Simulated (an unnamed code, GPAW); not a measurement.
# Optical response of a layer of CdBr2 (model structure), part 2 of 2

Aim: how much light one layer of CdBr2 (model structure) absorbs, and at which energies. The structure is a model built here, which may or may not match a known phase. The cell is first relaxed with the unnamed code.

GPAW 26.7.0; DFT, revPBE, plane-wave PAW (GPAW data sets), scalar-relativistic, RPA, optical limit.

So far: Starting point; Relaxation.

## Step 3: Ground state

First the ground state: is it a metal or has it a gap?

This step: DFT, revPBE, plane-wave PAW (GPAW data sets), scalar-relativistic, ground state (GPAW 26.7.0).

The cell differs from the one that the last finished run ended in (c 30.090 → 19.422 Å).

File gs.py:

```python
from ase import Atoms
from ase.dft.bandgap import bandgap
from gpaw import GPAW, PW, FermiDirac

atoms = Atoms(['Cd', 'Br', 'Br'],
              cell=[[4.129091754792, 0.000000000000, 0.000000000000],
                    [2.064545877396, 3.575898354207, 0.000000000000],
                    [0.000000000000, 0.000000000000, 19.422143690000]],
              scaled_positions=[[0.000000000000, 0.000000000000, 0.500000000000],
                                [0.666666666667, 0.666666666667, 0.419282802300],
                                [0.333333333333, 0.333333333333, 0.580717197700]],
              pbc=[True, True, False])
atoms.calc = GPAW(mode=PW(450), xc='revPBE', kpts={'size': (6, 6, 1), 'gamma': True},
                  occupations=FermiDirac(0.05), maxiter=150, txt='gs.txt')
print('energy (eV)', atoms.get_potential_energy())
print('Fermi level (eV)', atoms.calc.get_fermi_level())
print('valence electrons', atoms.calc.get_number_of_electrons())
print('gap (eV)', bandgap(atoms.calc, output=None)[0])
print('direct gap (eV)', bandgap(atoms.calc, direct=True, output=None)[0])
atoms.calc.write('gs.gpw')
```

Launch:

```console
> OMP_NUM_THREADS=1 python gs.py
```

Numbers of over 12 decimals in the logs are rounded to 6 here.

The log of the run:

```text
__  _  _
 | _ |_)|_||  |
 |__||  | ||/\| - 26.7.0

Versions:
  Python: 3.12.14
  ASE:    3.29.0
  Numpy:  2.5.5
  Scipy:  1.18.1
  Libxc:  7.0.0

Input parameters:
  mode=PW(ecut=450.000000),
  kpts=MonkhorstPack(size=(6, 6, 1), gamma=True),
  maxiter=150,
  occupations=Occupations(name='fermi-dirac', width=0.05, fixmagmom=False),
  xc=XC(name='revPBE')

Diagonalizing LCAO Hamiltonian
Converting LCAO to pw mode

             Br

       Cd
                   Br

Atoms  # Å, Bohr magnetons
|   | symbol |        x |        y |         z |    initial magnetic moments |
| 0 |     Cd | 0.000000 | 0.000000 |  9.711072 | ( 0.0000,  0.0000,  0.0000) |
| 1 |     Br | 4.129092 | 2.383932 |  8.143371 | ( 0.0000,  0.0000,  0.0000) |
| 2 |     Br | 2.064546 | 1.191966 | 11.278773 | ( 0.0000,  0.0000,  0.0000) |

Unit cell  # Å
| periodic |        x |        y |         z |   lengths |    angles |
|      yes | 4.129092 | 0.000000 |  0.000000 |  4.129092 | 90.000000 |
|      yes | 2.064546 | 3.575898 |  0.000000 |  4.129092 | 90.000000 |
|       no | 0.000000 | 0.000000 | 19.422144 | 19.422144 | 60.000000 |

Number of symmetries: 12
Symmetry operations  # r_c * U_cc + t_c -> r_c
|    | kind |            matrix            |
|  0 |  C2  |  1, 0, 0,  1,-1, 0,  0, 0,-1 |
|  1 |  E   |  1, 0, 0,  0, 1, 0,  0, 0, 1 |
|  2 |  S6  |  1,-1, 0,  1, 0, 0,  0, 0,-1 |
|  3 |  σ   |  1,-1, 0,  0,-1, 0,  0, 0, 1 |
|  4 |  σ   |  0, 1, 0,  1, 0, 0,  0, 0, 1 |
|  5 |  S6  |  0, 1, 0, -1, 1, 0,  0, 0,-1 |
|  6 |  C3  |  0,-1, 0,  1,-1, 0,  0, 0, 1 |
|  7 |  C2  |  0,-1, 0, -1, 0, 0,  0, 0,-1 |
|  8 |  C2  | -1, 1, 0,  0, 1, 0,  0, 0,-1 |
|  9 |  C3  | -1, 1, 0, -1, 0, 0,  0, 0, 1 |
| 10 |  i   | -1, 0, 0,  0,-1, 0,  0, 0,-1 |
| 11 |  σ   | -1, 0, 0, -1, 1, 0,  0, 0, 1 |

BZ-sampling:
  Number of BZ points: 36
  Number of IBZ points: 7

  Monkhorst-Pack size: [6, 6, 1]
  Monkhorst-Pack shift: [0.083333, 0.083333, 0.0]

K-points  # in reciprocal-cell coordinates
|   |                                coordinates |     weight |
| 0 | (  0.00000000,   0.00000000,   0.00000000) | 0.02777778 |
| 1 | (  0.16666667,   0.16666667,   0.00000000) | 0.16666667 |
| 2 | (  0.33333333,  -0.33333333,   0.00000000) | 0.05555556 |
| 3 | (  0.33333333,   0.16666667,   0.00000000) | 0.16666667 |
| 4 | (  0.33333333,   0.33333333,   0.00000000) | 0.16666667 |
| 5 | (  0.50000000,   0.33333333,   0.00000000) | 0.33333333 |
| 6 | (  0.50000000,   0.50000000,   0.00000000) | 0.08333333 |

Plane wave coefficients: 6255
Cutoff: 450.000000 eV

Spin-components: 1 (collinear spins)
Bands:           17
Projectors:      16
Spin-degeneracy: 2
Datatype:        complex128

Parallelization:
  kpt:    1
  domain: 1
  band:   1

Density:
  Valence electrons: 26.0
  Components: 1
  Grid points: [21 21 96]
  Charge: 0.0  # |e|

Potential:
  Grid points: [21 21 96]

species:
  Cd:
    name:    Cadmium
    id:
    Z:       48.0
    valence: 12
    core:    36
    charge:  0.0  # [|e|]
    compensation charges:
      type: gauss
      rc: 0.38  # [Å]
      lmax: 2
    cutoffs:
      filter: 2.12  # [Å]
      core: 2.62  # [Å]
    projectors
    | kind |    occ | energy [eV] | rcut [Å] |
    |   5s |  2.000 |      -5.557 |    1.191 |
    |   5p |  0.000 |      -1.140 |    1.228 |
    |   4d | 10.000 |     -11.696 |    1.164 |
    |    s |        |      21.654 |    1.191 |
    |    p |        |      26.071 |    1.228 |
    |    d |        |      15.516 |    1.164 |

    Using partial waves for Cd as LCAO basis

  Br:
    name:    Bromine
    id:
    Z:       35.0
    valence: 7
    core:    28
    charge:  0.0  # [|e|]
    compensation charges:
      type: gauss
      rc: 0.35  # [Å]
      lmax: 2
    cutoffs:
      filter: 1.98  # [Å]
      core: 2.38  # [Å]
    projectors
    | kind |    occ | energy [eV] | rcut [Å] |
    |   4s |  2.000 |     -20.063 |    1.111 |
    |   4p |  5.000 |      -7.821 |    1.111 |
    |    s |        |       7.148 |    1.111 |
    |    p |        |      19.391 |    1.111 |
    |    d |        |       0.000 |    1.111 |

    Using partial waves for Br as LCAO basis

Reference energy: -293993.236823  # eV

eigensolver:
  PPCG
  Converge bands: occupied
  niter=2

density mixing:
  MSR1-Mixer
  Pratt-step length: 0.05
  Maximum mixing coefficient: 0.75
  Old densities: 10
  SVD Regularization: 0.005
  Good broyden scale: 1.0
  Trust region scale: 1.0
  Backstep threshold: 4.0
  History deletion threshold: 6.0
  Fourier metric: weight=20.0, sigma=0.015

occupation numbers:
  Fermi-Dirac:
    width: 0.0500  # eV

poisson solver:
  ecut: 3600.000000  # eV

xc functional:
  name: revPBE with 2 nearest neighbor stencil

convergence criteria:
- Maximum [total energy] change in last 3 cyles: 0.0005 eV / valence electron
- Maximum integral of absolute [dens]ity change: 0.0001 electrons / valence electron
- Maximum integral of absolute [eigenst]ate change: 4e-08 eV^2 / valence electron
maximum number of iterations: 150

SCF iterations
|iter     |      energy | eigst |  dens |
|iter:   1||   -6.625671 | -0.84 |       |
|iter:   2||   -6.498515 | -2.43 | -1.21 |
|iter:   3||   -6.088677 | -1.29 | -1.25 |
|iter:   4||   -6.087256 | -2.73 | -1.86 |
|iter:   5||   -6.088096c| -4.45 | -2.33 |
|iter:   6||   -6.088116c| -5.28 | -3.24 |
|iter:   7||   -6.088117c| -6.11 | -3.62 |
|iter:   8||   -6.088117c| -7.37 | -4.15c|
|iter:   9||   -6.088118c| -7.66c| -4.64c|

Converged in 9 steps
Energy contributions relative to reference atoms: (reference = -293993.236823)

Energy contributions:
  Kinetic:          22.542885
  Coulomb:         -20.925292
  Zero:              0.026635
  External:          0.000000
  Xc:               -7.732345
  Entropy:          -0.000000
  Spinorbit:         0.000000
  ----------------------------
  Free energy:      -6.088118
  Extrapolated:     -6.088118

dipole moment: (-20.132521, -11.623517, -0.000075)  # |e|*Ang

Fermi level: -2.721
Eigenvalues  # (at kpt = [0.000, 0.000, 0.000])
| band index |      eig [eV] | occ [0-2] |
|          0 |       -17.894 |     2.000 |
|        ... |               |           |
|          5 |       -11.097 |     2.000 |
|          6 |       -11.097 |     2.000 |
|          7 |        -7.260 |     2.000 |
|          8 |        -5.109 |     2.000 |
|          9 |        -4.978 |     2.000 |
|         10 |        -4.978 |     2.000 |
|         11 |        -4.638 |     2.000 |
|         12 |        -4.638 |     2.000 |
|         13 |        -1.405 |     0.000 |
|         14 |         0.867 |     0.000 |
|         15 |         3.441 |     0.000 |
|         16 |         3.441 |     0.000 |

Gap: 3.232 eV
Transition (v -> c):
  (s=0, k=1, n=12, [0.17, 0.17, 0.00]) -> (s=0, k=0, n=13, [0.00, 0.00, 0.00])
Direct/indirect transitions are different
Direct gap: 3.234 eV
Transition at: (s=0, k=0, n=12, [0.00, 0.00, 0.00])
vacuum-level: 2.671  # V

--- standard output ---
energy (eV) -6.088118
Fermi level (eV) -2.720981
valence electrons 26.0
gap (eV) 3.232128
direct gap (eV) 3.233684
```

Hardware: 1 thread of Arm Neoverse V2, shared host.

This step gave:

* energy: -6.088 eV
* Fermi energy: -2.721 eV
* gap on the k-mesh: 3.232 eV
* direct gap on the mesh: 3.234 eV
* electrons: 26

There is a gap, 3.23 eV on this mesh (points off the mesh can give less), so no carriers' term is needed.

## Step 4: Bands for the response

The response needs many more empty bands than the density does.

This step: DFT, revPBE, plane-wave PAW (GPAW data sets), scalar-relativistic, bands at fixed density (GPAW 26.7.0).

File nscf.py:

```python
from ase.dft.bandgap import bandgap
from gpaw import GPAW, FermiDirac

calc = GPAW('gs.gpw').fixed_density(kpts={'size': (18, 18, 1), 'gamma': True}, nbands=63, convergence={'bands': 57},
                                    occupations=FermiDirac(0.001), txt='nscf.txt')
print('gap (eV)', bandgap(calc, output=None)[0])
print('direct gap (eV)', bandgap(calc, direct=True, output=None)[0])
print('top band over the Fermi level (eV)', min(calc.get_eigenvalues(kpt=k)[56] for k in range(len(calc.get_ibz_k_points()))) - calc.get_fermi_level())
calc.write('full.gpw', mode='all')
```

Launch:

```console
> OMP_NUM_THREADS=1 python nscf.py
```

The log of the run:

```text
Diagonalizing LCAO Hamiltonian
Converting LCAO to pw mode
convergence criteria:
- Maximum integral of absolute [eigenst]ate change: 4e-08 eV^2 / valence electron
maximum number of iterations: 150

SCF iterations
|iter     |      energy | eigst |  dens |
|iter:   1||             | +3.59 |       |
|iter:   2||             | +2.18 |       |
|iter:   3||             | +1.18 |       |
|iter:   4||             | -0.06 |       |
|iter:   5||             | -1.15 |       |
|iter:   6||             | -2.08 |       |
|iter:   7||             | -2.88 |       |
|iter:   8||             | -3.70 |       |
|iter:   9||             | -4.44 |       |
|iter:  10||             | -5.19 |       |
|iter:  11||             | -5.88 |       |
|iter:  12||             | -6.49 |       |
|iter:  13||             | -6.97 |       |
|iter:  14||             | -7.53c|       |
SCF steps: 14
  __  _  _
 | _ |_)|_||  |
 |__||  | ||/\| - 26.7.0

Versions:
  Python: 3.12.14
  ASE:    3.29.0
  Numpy:  2.5.5
  Scipy:  1.18.1
  Libxc:  7.0.0

Input parameters:
  mode=PW(ecut=450.000000),
  convergence={'bands': 57},
  gpts=array([21, 21, 96]),
  kpts=MonkhorstPack(size=(18, 18, 1), gamma=True),
  maxiter=150,
  nbands=63,
  occupations=Occupations(name='fermi-dirac', width=0.001, fixmagmom=False),
  parallel={},
  xc=XC(name='revPBE')

--- standard output ---
gap (eV) 3.228839
direct gap (eV) 3.233684
top band over the Fermi level (eV) 17.879686
```

Numbers from this step:

```
gap on the k-mesh : 3.229 eV
```

## Step 5: Dielectric function, RPA

Local fields let the induced charge screen the field inside the cell, which as a rule lowers ε, most along directions where the density is uneven.

This step: DFT, revPBE, plane-wave PAW (GPAW data sets), scalar-relativistic, RPA, optical limit (GPAW 26.7.0).

File df.py:

```python
from gpaw.response.df import DielectricFunction

df = DielectricFunction('full.gpw', frequencies={'type': 'nonlinear', 'domega0': 0.03, 'omega2': 8},
                        ecut=50,
                        eta=0.05,
                        nbands=57,
                        truncation='2D',
                        txt='df.txt')
for direction in ['x', 'z']:
    df.get_polarizability(xc='RPA', direction=direction, filename=f'df_{direction}.csv')
```

Launch:

```console
> OMP_NUM_THREADS=1 python df.py
```

The log of the run:

```text
Using integrator: PointIntegrator
NonLinearFrequencyDescriptor(from 0.000 to 35.271 eV, 417 points)
Nonperiodic BCs:  [False False  True]
Using integrator: PointIntegrator
NonLinearFrequencyDescriptor(from 0.000 to 35.271 eV, 417 points)
Nonperiodic BCs:  [False False  True]

Calculating chi0 body with:
    Ground state adapter containing:
    Number of spins: 1
    Number of kpoints: 324
    Number of irreducible kpoints: 37
    Number of completely occupied states: 13
    Number of partially occupied states: 13

    Linear response parametrization:
    q_c: [0.0, 0.0, 0.0]
    Number of frequency points: 417
    Planewave cutoff: 50.0
    Number of bands: 57
    Number of planewaves: 245
    Broadening (eta): 0.05

Integrating chi0 body.

Symmetries of q_c:
    Direct symmetries (Uq -> q): 12
    Indirect symmetries (TUq -> q): 0
In total 12 allowed symmetries.

37 groups of equivalent kpoints. 88.580247% reduction.

Integral kind: spectral function

Calculating chi0 optical extensions with:
    Ground state adapter containing:
    Number of spins: 1
    Number of kpoints: 324
    Number of irreducible kpoints: 37
    Number of completely occupied states: 13
    Number of partially occupied states: 13

    Linear response parametrization:
    Number of frequency points: 417
    Planewave cutoff: 50.0
    Number of bands: 57
    Number of planewaves: 245
    Broadening (eta): 0.05
Integrating chi0 head and wings.

Symmetries of q_c:
    Direct symmetries (Uq -> q): 12
    Indirect symmetries (TUq -> q): 0
In total 12 allowed symmetries.

37 groups of equivalent kpoints. 88.580247% reduction.

Integral kind: spectral function wings
```

This step gave:

- static polarisability along x: 1.421 Å

Some rows of df_x.csv (energy; Re and Im without local fields; Re and Im with them):

```text
0.000000, 1.704304, -0.000000, 1.421354, -0.000000
0.460735, 1.714063, 0.002137, 1.429358, 0.001753
0.943989, 1.746413, 0.004627, 1.455904, 0.003798
1.451455, 1.809191, 0.007912, 1.507482, 0.006506
1.984998, 1.918502, 0.012994, 1.597519, 0.010722
2.546682, 2.113390, 0.023073, 1.758932, 0.019190
3.138794, 2.545003, 0.062423, 2.122241, 0.053406
3.763875, 2.597141, 1.294304, 2.148759, 1.190588
4.424758, 2.402999, 1.312201, 1.773646, 1.102008
5.124608, 0.411842, 3.216674, 0.775004, 2.917027
5.866977, 1.669967, 2.642993, 1.538324, 1.924639
6.655862, -0.499673, 1.853514, -0.725007, 1.758006
7.495775, 0.429137, 1.144954, -0.035190, 0.919803
8.391833, 0.163441, 2.096613, 0.086575, 1.361061
9.349861, -0.250155, 1.705793, -0.307037, 1.058968
10.376517, -1.178652, 1.493245, -0.565526, 1.382097
11.479449, -0.587551, 0.986808, -0.335608, 0.738745
12.667487, -0.489335, 0.678945, -0.332221, 0.539299
13.950874, -0.522407, 0.617793, -0.324747, 0.520958
15.341572, -0.634413, 0.603565, -0.362616, 0.664250
16.853625, -0.437135, 0.380176, -0.315436, 0.239016
```

The absorbance of the free sheet, E ∥ x has structure finer than the step of the table below, so its rows give means over 0.5 eV, whole bins alone (the curve runs from 0 to 17.8 eV). Peaks (eV: height): 5.03: 9.83, 5.32: 7.90, 5.61: 7.85, 6.44: 16.2, 6.82: 9.80, 8.89: 10.0, 10.31: 8.64.

Sum at mesh points, not converged in k; values under the direct gap are tails of Lorentzian lines. The absorbance of the free sheet, E ∥ x by photon energy; means over each step:

photon energy (eV), absorbance of the free sheet, E ∥ x (%) and a bar:
```
      0.5        0.0 
      1.0        0.0 
      1.5        0.0 
      2.0        0.0 
      2.5        0.0 
      3.0        0.1 
      3.5        1.2 ###
      4.0        2.8 #######
      4.5        3.1 ########
      5.0        7.1 ###################
      5.5        6.3 ################
      6.0        7.6 ####################
      6.5       11.5 ##############################
      7.0        6.4 #################
      7.5        5.2 ##############
      8.0        6.4 #################
      8.5        7.0 ##################
      9.0        8.4 ######################
      9.5        6.2 ################
     10.0        7.3 ###################
     10.5        7.2 ###################
     11.0        5.5 ##############
     11.5        5.4 ##############
     12.0        5.8 ###############
     12.5        4.3 ###########
     13.0        4.8 ############
     13.5        4.8 ############
     14.0        4.3 ###########
     14.5        4.3 ###########
     15.0        5.0 #############
     15.5        5.0 #############
     16.0        3.5 #########
     16.5        2.9 ########
     17.0        2.4 ######
     17.5        2.9 ########
```

The Im polarisability per area has structure finer than the step of the table below, so its rows give means over 0.5 eV, whole bins alone (the curve runs from 0 to 17.8 eV). Peaks (eV: height): E ∥ x 3.98: 1.72, 5.03: 3.42, 5.32: 2.54, 5.61: 2.39, 6.44: 4.76, 6.82: 2.51, 8.89: 1.97; E ∥ z 10.52: 0.240, 12.50: 0.629, 13.60: 0.477, 17.17: 0.739.

Sum at mesh points, not converged in k; values under the direct gap are tails of Lorentzian lines. Table of Im polarisability per area by photon energy; means over each step:

```
photon energy (eV)  E ∥ x (Å)  E ∥ z (Å)
               0.5    0.00192     9.6e-5
               1.0    0.00409     2.0e-4
               1.5    0.00687     3.1e-4
               2.0     0.0110     4.4e-4
               2.5     0.0186     6.2e-4
               3.0     0.0430     9.4e-4
               3.5      0.526    0.00317
               4.0       1.15     0.0178
               4.5       1.13     0.0365
               5.0       2.43     0.0254
               5.5       1.93     0.0375
               6.0       2.16     0.0153
               6.5       3.21     0.0330
               7.0       1.56     0.0824
               7.5       1.15      0.119
               8.0       1.34      0.116
               8.5       1.40      0.137
               9.0       1.62      0.132
               9.5       1.08      0.158
              10.0       1.24      0.170
              10.5       1.17      0.197
              11.0      0.833      0.185
              11.5      0.786      0.138
              12.0      0.812      0.203
              12.5      0.571      0.494
              13.0      0.607      0.390
              13.5      0.583      0.443
              14.0      0.509      0.442
              14.5      0.489      0.377
              15.0      0.556      0.297
              15.5      0.540      0.328
              16.0      0.357      0.458
              16.5      0.286      0.570
              17.0      0.227      0.663
              17.5      0.266      0.610
```

## Step 6: Summary of results

| Item | Value |
| --- | --- |
| static polarisability along x | 1.42 Å |

In words: At this level (revPBE, RPA) the CdBr2 sheet has a static in-plane polarisability of 1.42 Å and absorbs 0.0 % of green light at normal incidence. On the mesh the gap is 3.23 eV and the least direct gap 3.23 eV. Excitons and phonon-assisted transitions are missing; revPBE gaps are as a rule too small, which pulls the onset down and the polarisability up. The curves end at 18 eV, about where the summed bands run out. GPAW gives the polarisability directly, with the Coulomb interaction cut off across the sheet. In this version of GPAW the matrix elements of the optical limit are incomplete, which can lower ε − 1 by up to a tenth where first-row anions or d states rule, and shift it by more in d metals. The sum runs over mesh points 0.10 Å⁻¹ apart with no interpolation, so peaks are partly noise of the mesh and static values carry its error.

[Machine, clock and banner lines and Python warnings are left out of the logs.]

[Logs are printed without paths, hosts, clocks, repeated set-up lines and the standing remarks that a program may print on its own settings, such as how far it seeks lower states.]

[Hosts, paths, dates, database ids (printed as entryN), source tags and the programs' standing remarks are cut or masked in the printed files.]
